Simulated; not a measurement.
**Liquid sulfolane at 280 K (150 atoms): a short ab initio trajectory**

How do the atoms of liquid sulfolane at 280 K (150 atoms) move, and what local order do they keep?

Calculated with an electronic-structure code; Kohn-Sham DFT, PBE+D3(BJ), PAW (set soft_2), plane waves.

Report form: the programs' logs are mostly left out.

## 1. The starting structure

The cell holds 150 atoms: 20 O, 10 S, 40 C and 80 H. Its edges and angles: a = 11.656 Å, b = 11.656 Å, c = 11.656 Å, α = 90.0°, β = 90.0°, γ = 90.0°. 10 sulfolane placed at random, at 1.26 g/cm³; overlaps pushed apart, then 10 ps at 430 K with MMFF94 bonds, angles, torsions, charges and radii (Halgren, J. Comput. Chem. 17, 490 (1996)) in harmonic and 12-6 forms. Snapshot after 20 ps at 280 K and fixed volume.

Limits known from the start: The network of contacts between molecules at the start is that of the classical potential that made the cell. The density was typed from a rule of thumb and may lie off the real one at this temperature. Only the Γ point is sampled, in a cell whose shortest periodic width is 12 Å.

## 2. Dynamics at 280 K

Without a thermostat the total energy must stay constant, which tests forces and time step. The time step is 0.5 fs, short enough for the stretching of bonds to hydrogen.

File input.yaml:

```yaml
crystal:
  lattice:
    - [11.6561, 0.0, 0.0]
    - [0.0, 11.6561, 0.0]
    - [0.0, 0.0, 11.6561]
  atoms:
    - { symbol: O, position: [0.11113, 0.03163, 0.14396] }
    - { symbol: S, position: [0.12834, 0.94703, 0.23391] }
    - { symbol: O, position: [0.24387, 0.91097, 0.2748] }
    - { symbol: C, position: [0.05357, 0.9977, 0.35773] }
    - { symbol: C, position: [0.95545, 0.91832, 0.38243] }
    - { symbol: C, position: [0.92586, 0.85006, 0.2733] }
    - { symbol: C, position: [0.0346, 0.82848, 0.20497] }
    - { symbol: H, position: [0.11374, 0.00496, 0.4256] }
    - { symbol: H, position: [0.02642, 0.08665, 0.34777] }
    - { symbol: H, position: [0.96488, 0.84967, 0.44082] }
    - { symbol: H, position: [0.87919, 0.96022, 0.41006] }
    - { symbol: H, position: [0.856, 0.89657, 0.23253] }
    - { symbol: H, position: [0.89313, 0.77001, 0.29887] }
    - { symbol: H, position: [0.07534, 0.74955, 0.22133] }
    - { symbol: H, position: [0.01266, 0.81916, 0.11422] }
    - { symbol: O, position: [0.72413, 0.37215, 0.30222] }
    - { symbol: S, position: [0.76948, 0.48168, 0.25659] }
    - { symbol: O, position: [0.89201, 0.49748, 0.23113] }
    - { symbol: C, position: [0.68924, 0.52185, 0.13256] }
    - { symbol: C, position: [0.65669, 0.64724, 0.15809] }
    - { symbol: C, position: [0.62904, 0.64763, 0.28559] }
    - { symbol: C, position: [0.72816, 0.59284, 0.34916] }
    - { symbol: H, position: [0.74215, 0.52932, 0.05836] }
    - { symbol: H, position: [0.61559, 0.46456, 0.125] }
    - { symbol: H, position: [0.72412, 0.70844, 0.13408] }
    - { symbol: H, position: [0.58664, 0.67112, 0.10215] }
    - { symbol: H, position: [0.54756, 0.60444, 0.30731] }
    - { symbol: H, position: [0.61628, 0.73275, 0.32274] }
    - { symbol: H, position: [0.80057, 0.65181, 0.35992] }
    - { symbol: H, position: [0.69729, 0.55481, 0.43003] }
    - { symbol: O, position: [0.93295, 0.6495, 0.55911] }
    - { symbol: S, position: [0.8443, 0.66114, 0.64757] }
    [... 112 atom lines left out ...]
    - { symbol: H, position: [0.73426, 0.9824, 0.02646] }
    - { symbol: H, position: [0.88403, 0.99884, 0.02483] }
    - { symbol: H, position: [0.81658, 0.105, 0.21149] }
    - { symbol: H, position: [0.70641, 0.18017, 0.12108] }
    - { symbol: H, position: [0.89487, 0.30412, 0.1489] }
    - { symbol: H, position: [0.97724, 0.19111, 0.08444] }
kpoints:
  mp_grid: { grid: [1, 1, 1] }
hamiltonian:
  xc: pbe
  dispersion: d3bj
scf:
  occupations: { method: fixed }
output:
  forces: true
md:
  timestep: 0.5
  n_steps: 200
  ensemble: nve
  temperature: 280
  initial_velocities: maxwell_boltzmann
  seed: 6596
```

Command:

```sh
$ dft run input.yaml --threads 4 --pin off --max-ram 8192MiB --backend cpu --events-out ev --progress --plain --runs-dir out
```

Wall time 24 min (4 threads of Arm Neoverse V1, shared host); peak memory 1.7 GiB; 1.5 h of CPU time.

The program notes that it switched symmetry off.

The trajectory, sampled:

```tsv
time (fs)	T (K)	potential (meV/atom)	conserved (meV/atom)
0.0	280	0.0	0.00
6.5	310	-3.9	-0.01
13.5	311	-4.0	-0.01
20.0	301	-2.7	0.00
26.5	294	-1.9	0.01
33.5	301	-2.7	-0.04
40.0	272	1.0	-0.01
46.5	284	-0.6	0.01
53.5	288	-1.0	0.01
60.0	274	0.7	0.00
66.5	320	-5.2	-0.04
73.5	301	-2.7	0.01
80.0	280	0.0	0.02
86.5	284	-0.5	0.01
93.5	291	-1.5	-0.03
100.0	293	-1.7	-0.03
```

Mean square displacement from the first frame to the last: O 0.14 Å², S 0.076 Å², C 0.088 Å², H 0.20 Å².

Table of mean square displacement by time lag:

```tsv
time lag (fs)	C (Å²)	H (Å²)	O (Å²)	S (Å²)
0.5	1.5e-5	1.8e-4	1.3e-5	6.4e-6
2.5	3.8e-4	0.00415	3.2e-4	1.6e-4
4.5	0.00117	0.0117	0.00103	5.0e-4
8.5	0.00368	0.0286	0.00346	0.00164
10.5	0.00522	0.0367	0.00510	0.00238
12.5	0.00684	0.0448	0.00694	0.00320
14.5	0.00845	0.0517	0.00894	0.00407
17.0	0.0103	0.0559	0.0116	0.00519
21.0	0.0130	0.0540	0.0162	0.00700
23.0	0.0142	0.0536	0.0186	0.00791
25.0	0.0155	0.0552	0.0211	0.00881
27.0	0.0168	0.0580	0.0237	0.00971
29.0	0.0182	0.0610	0.0264	0.0106
33.5	0.0217	0.0711	0.0327	0.0126
35.5	0.0234	0.0783	0.0354	0.0135
37.5	0.0252	0.0853	0.0381	0.0144
39.5	0.0271	0.0904	0.0407	0.0153
41.5	0.0289	0.0935	0.0432	0.0162
45.5	0.0327	0.0997	0.0477	0.0181
47.5	0.0346	0.104	0.0498	0.0191
50.0	0.0370	0.109	0.0522	0.0205
```

The drift taken off is the plain mean over atoms, not the centre of mass, so with hydrogen in the cell the heavy atoms' values at short lags are too large.

Over the second half of 100 fs the temperature averages 291 K with swings of 14 K r.m.s. The conserved energy stays within 0.091 meV/atom, peak to peak. From first frame to last H has the largest mean square displacement, 0.20 Å² at the end; the farthest move is 1.06 Å. The run spans 0.10 ps, too short for its means to be equilibrium values.

## 3. Structure statistics late in the run

The g(r) is a mean over the second half; what follows it is taken at the last frame.

Density 1.26 g/cm³, 10.56 Å³ an atom.

Mean of 14 frames. Pair distribution functions g(r), in bins of 0.2 Å:

```tsv
r (Å)	total	H-H	H-C	H-O	H-S	C-C	C-O
1.00	2.04	0.00	7.15	0.00	0.00	0.00	0.00
1.20	1.68	0.00	5.92	0.00	0.00	0.00	0.00
1.40	0.58	0.00	0.00	0.00	0.00	1.34	0.00
1.60	0.70	0.19	0.00	0.00	0.00	8.64	0.00
1.80	0.98	2.30	0.00	0.00	0.00	0.00	0.00
2.00	0.19	0.19	0.42	0.02	0.00	0.00	0.00
2.20	1.44	0.46	4.22	0.35	0.74	0.00	0.00
2.40	1.13	1.56	0.29	0.93	4.55	1.65	0.00
2.60	1.31	1.65	0.16	2.26	0.33	1.32	2.49
2.80	1.02	1.20	0.63	1.85	0.26	0.66	1.95
3.00	0.76	1.01	0.72	1.04	1.37	0.00	0.24
3.20	0.73	0.68	0.69	1.16	1.38	0.00	0.96
3.40	1.06	0.57	1.45	1.73	0.99	0.04	2.27
3.60	0.99	0.72	1.02	1.19	1.89	0.14	2.35
3.80	0.89	1.06	0.65	0.77	1.04	0.55	1.93
4.00	0.82	1.10	0.59	0.80	0.80	0.73	0.71
4.20	0.87	0.97	0.64	1.10	0.82	0.82	0.93
4.40	0.99	0.95	0.87	1.44	0.76	0.91	1.03
4.60	0.97	0.92	1.02	1.23	0.85	0.67	0.72
4.80	0.98	0.99	1.04	0.80	0.94	1.13	0.72
5.00	0.95	1.03	0.99	0.76	0.97	0.86	0.77
5.20	0.99	1.07	1.05	0.91	1.04	0.95	0.75
5.40	1.04	1.00	1.19	0.93	1.04	1.19	0.81
5.60	1.06	0.93	1.08	0.90	1.09	1.61	1.09
```

Bonds by pair of elements; cutoffs follow the first minimum of g(r), held within bounds set by covalent radii, and pairs that aren't listed don't count as bonded:

```tsv
pair A-B	cutoff (Å)	bonds	mean length (Å)	spread (Å)	shortest (Å)	B about A	A about B
H-C	1.34	80	1.09	0.025	1.03	1	2
C-C	1.85	30	1.56	0.044	1.47	1.5	1.5
C-S	2.21	20	1.81	0.022	1.76	0.5	2
O-S	1.93	20	1.46	0.025	1.42	1	2
```

How many atoms have how many bonded neighbours:

```tsv
element	mean	1	4
C	4	0	40
H	1	80	0
O	1	20	0
S	4	0	10
```

Bond angles (no mean is given where the spread exceeds 20°):

```tsv
angle	count	mean (°)	spread (°)
C-C-H	120	112	4.8
H-C-S	40	108	5.8
H-C-H	40	108	3.7
C-S-O	40	109	3.3
C-C-S	20	104	2.3
```

Rings of the network by King's shortest-path rule, up to 12 atoms, one path for each pair of neighbours; H, halogens, alkali and alkaline-earth atoms are left out, and the last column divides by all other atoms, bonded or not:

```tsv
ring size (atoms)	rings	per network atom
5	10	0.143
```

By these cutoffs all C atoms have 4, all H atoms have 1, all O atoms have 1 and all S atoms have 4 bonded neighbours. The C-C-H angle averages 112° with a spread of 5°. All rings counted have 5 atoms.

## 4. Single point at the last frame

The last frame is solved again with fuller output, to read the electronic structure of a thermally displaced geometry.

File input.yaml:

```yaml
crystal:
  lattice:
    - [11.6561, 0.0, 0.0]
    - [0.0, 11.6561, 0.0]
    - [0.0, 0.0, 11.6561]
  atoms:
    - { symbol: O, position: [0.1445, 0.0239, 0.13663] }
    - { symbol: S, position: [0.12715, 0.95432, 0.23707] }
    - { symbol: O, position: [0.23029, 0.91085, 0.29865] }
    - { symbol: C, position: [0.04208, 0.03126, 0.34187] }
    - { symbol: C, position: [0.95109, 0.9423, 0.37765] }
    - { symbol: C, position: [0.92219, 0.86174, 0.26643] }
    - { symbol: C, position: [0.03696, 0.83918, 0.19899] }
    - { symbol: H, position: [0.10506, 0.0548, 0.41235] }
    - { symbol: H, position: [0.01064, 0.11083, 0.30823] }
    - { symbol: H, position: [0.97191, 0.88112, 0.44576] }
    - { symbol: H, position: [0.87127, 0.98312, 0.40021] }
    - { symbol: H, position: [0.86051, 0.90719, 0.2144] }
    - { symbol: H, position: [0.8763, 0.78438, 0.29158] }
    - { symbol: H, position: [0.08381, 0.76136, 0.21676] }
    - { symbol: H, position: [0.03218, 0.84745, 0.10746] }
    - { symbol: O, position: [0.76062, 0.37246, 0.32249] }
    - { symbol: S, position: [0.78341, 0.48279, 0.27144] }
    - { symbol: O, position: [0.89506, 0.51369, 0.23339] }
    - { symbol: C, position: [0.69496, 0.50854, 0.14669] }
    - { symbol: C, position: [0.65473, 0.63302, 0.16864] }
    - { symbol: C, position: [0.61994, 0.63735, 0.30154] }
    - { symbol: C, position: [0.72763, 0.59278, 0.36418] }
    - { symbol: H, position: [0.74797, 0.48939, 0.07197] }
    - { symbol: H, position: [0.61802, 0.45657, 0.14974] }
    - { symbol: H, position: [0.72952, 0.68563, 0.15142] }
    - { symbol: H, position: [0.58589, 0.65422, 0.11032] }
    - { symbol: H, position: [0.54186, 0.58231, 0.31723] }
    - { symbol: H, position: [0.60135, 0.72321, 0.32656] }
    - { symbol: H, position: [0.78593, 0.67038, 0.36499] }
    - { symbol: H, position: [0.71738, 0.56498, 0.45069] }
    - { symbol: O, position: [0.91593, 0.64727, 0.5663] }
    - { symbol: S, position: [0.84216, 0.65869, 0.66754] }
    [... 112 atom lines left out ...]
    - { symbol: H, position: [0.75574, 0.96356, 0.00907] }
    - { symbol: H, position: [0.89283, 0.01892, 0.00782] }
    - { symbol: H, position: [0.78234, 0.0829, 0.18899] }
    - { symbol: H, position: [0.68917, 0.17197, 0.10267] }
    - { symbol: H, position: [0.85408, 0.30019, 0.13074] }
    - { symbol: H, position: [0.94817, 0.18401, 0.10229] }
kpoints:
  mp_grid: { grid: [1, 1, 1] }
hamiltonian:
  xc: pbe
  dispersion: d3bj
scf:
  occupations: { method: fixed }
output:
  forces: true
  stress: true
  populations: true
  dos:
    method: { smearing: { sigma: 0.08 } }
    de: 0.1
    projected: { site_lists: { C: [C], H: [H], O: [O], S: [S] } }
  eigenvalues: true
  write_density: true
  write_potential: true
  volumetric_format: npy
  elf: true
```

Run time: 25 s. Hardware: 4 threads; peak memory 1.9 GiB; 95 s of CPU time.

The program notes that the exchange-correlation potential is rough where the density is thin.

Numbers from this run:

```yaml
free_energy: -31680.9035 eV
free_energy_per_atom: -211.2060 eV/atom
scf_cycles: 10
pressure: 0.4681 GPa
r_m_s_force_component: 0.822 eV/Å
longest_force: 3.34 eV/Å
fermi_energy: -0.4481 eV
spacing_of_highest_filled_and_lowest_empty_level: 5.198 eV
spilling_of_the_projection: 0.01815
```

Length of the force by element:

```tsv
element	coordination	atoms	mean length of the force (eV/Å)	spread	least	most
C	all	40	1.80	0.704	0.754	3.34
H	all	80	0.815	0.483	0.0945	2.74
O	all	20	1.35	0.816	0.124	3.00
S	all	10	1.64	0.752	0.313	2.87
```

Löwdin charges by element (they lack the spilled electrons, 0.051 e an atom on average):

```tsv
element	coordination	atoms	mean charge (e)	spread	least	most
C	all	40	-0.366	0.0949	-0.488	-0.248
H	all	80	0.208	0.019	0.163	0.243
O	all	20	-0.756	0.0107	-0.779	-0.730
S	all	10	2.07	0.0392	1.99	2.13
```

Density of states as counts of states in windows of 1 eV (from the Fermi level), total and the larger projections:

```tsv
from (eV)	to (eV)	total	C p	O p	H s	S p	C s
-14	-13	0.0	0.0	0.0	0.0	0.0	0.0
-13	-12	19.9	1.8	0.1	4.4	2.0	11.3
-12	-11	17.5	3.1	0.4	2.8	1.3	6.2
-11	-10	2.6	0.5	0.1	0.4	0.2	0.9
-10	-9	2.1	0.6	0.0	0.5	0.2	0.6
-9	-8	32.8	9.3	1.8	8.0	2.0	8.1
-8	-7	5.1	1.4	0.5	1.1	0.1	0.9
-7	-6	30.9	14.2	5.2	4.5	3.5	0.3
-6	-5	29.4	11.1	6.7	4.8	3.8	0.6
-5	-4	56.1	23.1	14.7	8.8	5.4	0.7
-4	-3	32.4	19.3	3.8	7.7	0.6	0.4
-3	-2	47.6	28.8	6.5	11.0	0.3	0.3
-2	-1	49.2	8.7	34.1	4.1	0.2	0.2
-1	0	33.2	7.8	21.7	1.9	0.3	0.3
0	1	1.2	0.5	0.6	0.1	0.0	0.0
1	5	0.0	0.0	0.0	0.0	0.0	0.0
```

The curve was stored every 0.10 eV, coarse against its broadening of 0.08 eV, so these counts are rough.

With fixed occupations the program's Fermi level is the highest filled level; weight inside the gap is the broadening of levels at its edges.

Between -22 and -14 eV lie 60 more states.

The levels nearest the highest filled one (over half full), pooled over k-points and spins:

```tsv
level less the highest filled one (eV)	occupation
-0.474	2
-0.442	2
-0.412	2
-0.363	2
-0.277	2
0	2
5.20	0
5.26	0
5.49	0
5.67	0
5.79	0
5.81	0
```

Valence density in the bc plane at fractional x = 0.216, with atoms of O and C and H and S within 0.2 Å of it. It is the smooth field of the valence electrons, not physical close to the nuclei.

Values in e/Å³, 13 rows by 16 columns, each cell a mean:
```
0.7 0.1 0.0 0.0 0.0 0.0 0.2 0.9 0.8 0.2 0.0 0.1 0.7 0.6 0.3 0.6
0.6 0.1 0.0 0.0 0.0 0.0 0.0 0.1 0.1 0.0 0.0 0.0 0.1 0.3 0.7 1.5
0.1 0.0 0.0 0.0 0.0 0.0 0.0 0.0 0.0 0.0 0.1 0.1 0.0 0.1 0.6 0.9
0.0 0.0 0.0 0.0 0.0 0.0 0.0 0.0 0.0 0.1 1.1 1.8 0.3 0.1 0.1 0.1
0.0 0.0 0.0 0.0 0.1 1.3 1.2 0.1 0.0 0.1 0.6 1.4 0.8 0.6 0.2 0.0
0.0 0.0 0.0 0.1 0.5 3.5 3.2 0.2 0.0 0.0 0.3 1.0 0.8 0.7 0.3 0.0
0.0 0.0 0.2 1.0 1.0 0.6 0.3 0.0 0.0 0.2 1.0 1.3 0.4 0.1 0.0 0.0
0.0 0.0 0.5 4.4 2.0 0.2 0.0 0.0 0.0 0.1 0.5 0.8 0.4 0.1 0.1 0.1
0.1 0.0 0.1 0.4 0.2 0.0 0.1 0.2 0.1 0.0 0.0 0.1 0.1 0.4 2.8 1.3
0.2 0.0 0.0 0.1 0.2 0.2 0.4 1.0 0.2 0.1 0.1 0.0 0.0 0.4 2.9 1.5
0.3 0.1 0.0 0.2 1.3 1.1 0.6 0.3 0.1 0.3 0.5 0.1 0.0 0.0 0.2 0.3
0.4 0.1 0.0 0.1 0.7 1.4 0.7 0.4 0.3 0.2 0.2 0.1 0.0 0.0 0.0 0.1
0.1 0.0 0.0 0.0 0.1 0.3 0.6 1.4 1.2 0.3 0.0 0.0 0.2 0.2 0.0 0.0
```
Columns run along b (11.7 Å), rows up along c (11.7 Å). Atoms in or near the plane, at fractional coordinates: O at (0.91, 0.30), O at (0.22, 0.42), O at (0.37, 0.59), C at (0.32, 0.14), C at (0.49, 0.01), H at (0.46, 0.28), S at (0.76, 0.61), H at (0.01, 0.93), H at (0.78, 0.98).

ELF in the bc plane at fractional x = 0.216, with atoms of O and C and H and S within 0.2 Å of it. It is the smooth field of the valence electrons, not physical close to the nuclei.

Values in units of 1e-1, 13 rows by 16 columns, each cell a mean:
```
9.7 5.3 0.1 0.0 0.1 0.4 3.5 7.2 6.8 7.9 1.3 4.4 9.5 8.0 4.0 7.6
7.2 2.2 0.1 0.0 0.0 0.0 2.2 5.0 2.1 1.4 0.1 0.6 2.8 3.5 6.0 6.8
3.2 0.2 0.0 0.0 0.0 0.0 0.0 0.1 0.0 0.9 3.7 3.5 0.9 1.2 8.6 9.2
0.6 0.0 0.0 0.1 0.2 1.6 1.7 0.3 0.1 4.1 8.1 7.9 4.3 0.8 2.0 3.0
0.1 0.4 0.3 0.2 2.5 7.5 7.5 3.5 0.1 2.1 5.5 6.1 3.8 4.8 4.3 1.8
0.1 0.2 0.3 1.4 5.0 6.6 7.5 5.1 0.2 0.3 2.9 7.0 4.2 5.6 6.1 3.1
0.0 0.3 3.7 6.1 5.8 4.8 4.1 1.3 0.3 2.4 6.4 6.0 4.6 1.3 1.7 0.5
0.2 0.5 6.6 7.4 7.4 2.8 0.3 0.1 0.2 2.0 5.4 6.8 7.7 1.1 2.6 1.8
1.6 0.1 2.1 5.3 4.2 0.8 3.1 7.2 2.8 0.3 0.5 1.2 1.3 5.2 7.6 7.0
2.2 0.4 0.1 2.7 4.7 2.3 6.6 9.6 5.1 1.3 3.1 0.9 0.4 5.6 6.7 6.2
4.7 4.0 0.4 7.2 9.3 5.7 5.7 3.7 1.5 4.9 7.8 4.2 0.2 1.0 2.5 2.8
7.0 5.0 0.4 2.5 5.4 5.6 5.3 2.6 3.4 2.4 4.6 2.8 0.2 0.1 0.3 3.6
1.7 0.6 0.0 0.5 1.7 3.3 5.4 5.3 5.4 4.5 0.5 2.0 7.4 5.2 0.5 0.8
```
Columns run along b (11.7 Å), rows up along c (11.7 Å). Atoms in or near the plane, at fractional coordinates: O at (0.91, 0.30), O at (0.22, 0.42), O at (0.37, 0.59), C at (0.32, 0.14), C at (0.49, 0.01), H at (0.46, 0.28), S at (0.76, 0.61), H at (0.01, 0.93), H at (0.78, 0.98).

Mean Löwdin charges: C -0.37, H +0.21, O -0.76, S +2.07 e (they miss 1.8 % of the electrons, so they add up to more than the cell's charge). The largest share in the top eV of filled states is O p (67 % of the projected weight), and in the lowest eV of empty states H s (32 % of the projected weight).

The surroundings of C64, which bears the longest force, nearest first, numbered as they follow in the input and with coordinates relative to it.

```tsv
atom	x	y	z	distance (Å)	bonds	Löwdin charge (e)	Fx	Fy	Fz (eV/Å)
C64	0.00	0.00	0.00	0.00	4	-0.47	0.90	-2.06	-2.47
H69	-0.65	0.48	0.67	1.05	1	0.22	-1.45	0.32	1.07
H68	0.93	-0.26	0.50	1.09	1	0.22	0.11	-0.22	0.09
C65	-0.63	-1.18	-0.95	1.64	4	-0.27	0.48	2.10	1.41
S62	0.41	1.24	-1.21	1.78	4	1.99	-0.04	1.47	1.69
H71	-1.07	-1.87	-0.23	2.17	1	0.22	-0.36	-0.36	-0.34
H70	0.18	-1.66	-1.52	2.25	1	0.20	0.04	-0.10	0.11
C66	-1.58	-0.36	-1.86	2.47	4	-0.28	-0.12	-0.46	1.21
```

The column of bonds counts only the pairs H-C within 1.34 Å, C-C within 1.85 Å, C-S within 2.21 Å, O-S within 1.93 Å; other neighbours, such as metal atoms beside each other in a compound, aren't counted, and periodic images can show an atom twice.

## 5. Another setting: hamiltonian.xc = "revpbe" and scf.convergence.dr2_threshold = 1e-11

This functional strengthens the gradient correction of exchange, which tends to weaken binding against PBE. Changed here: hamiltonian.xc = "revpbe" and scf.convergence.dr2_threshold = 1e-11.

This step: Kohn-Sham DFT, revPBE+D3(BJ), PAW (set soft_2), plane waves.

input.yaml, the sections that differ from step 4:

```yaml
hamiltonian:
  xc: revpbe
  dispersion: d3bj
scf:
  occupations: { method: fixed }
  convergence: { dr2_threshold: 1.0e-11 }
output:
  forces: true
  stress: true
  populations: true
  dos:
    method: { smearing: { sigma: 0.08 } }
    de: 0.1
    projected: { site_lists: { C: [C], H: [H], O: [O], S: [S] } }
  eigenvalues: true
# crystal, kpoints: as in step 4
```

Wall time 29 s (4 threads); peak memory 1.9 GiB.

Geometry and reference: those of the single point at the last frame.

Forces differ from those of the single point at the last frame by 65 meV/Å r.m.s., 7.9 % of their size; the pressure by +0.33 GPa and the gap by +0.088 eV.

## 6. Results

- mean temperature, second half: 290.9 K
- temperature swing, second half: 13.72 K
- slope of the conserved energy against time, by least squares: -0.0098 meV/atom/ps
- free energy per atom: -211.2060 eV/atom
- pressure: 0.4681 GPa
- r.m.s. force component: 0.822 eV/Å
- gap (highest filled to lowest empty level): 5.198 eV
- wall time of the 3 DFT runs: 25 min

**Reading.** Over the second half of 100 fs the temperature averages 291 K with swings of 14 K r.m.s. The conserved energy stays within 0.091 meV/atom, peak to peak. The run spans 0.10 ps, too short for its means to be equilibrium values. By these cutoffs all C atoms have 4, all H atoms have 1, all O atoms have 1 and all S atoms have 4 bonded neighbours. Between filled and empty levels lie 5.20 eV (at Γ alone); a semilocal functional tends to put such gaps too low. In a disordered cell it changes from sample to sample and from frame to frame.

What to keep in mind: The network of contacts between molecules at the start is that of the classical potential that made the cell; DFT moved the atoms only locally, and no bond changed. The pressure of a single frame lacks the kinetic term, about 0.38 GPa here.

[Logs are printed without paths, hosts, clocks, repeated set-up lines and the standing remarks that a program may print on its own settings, such as how far it seeks lower states.]

[Hosts, paths, dates, database ids (printed as entryN), source tags and the programs' standing remarks are cut or masked in the printed files.]

[The MMFF94 radii named for the starting cell were scaled by 0.96; in molecules described by MMFF94, hydrogen bound to N, O or S took a small fixed 12-6 site in their place.]
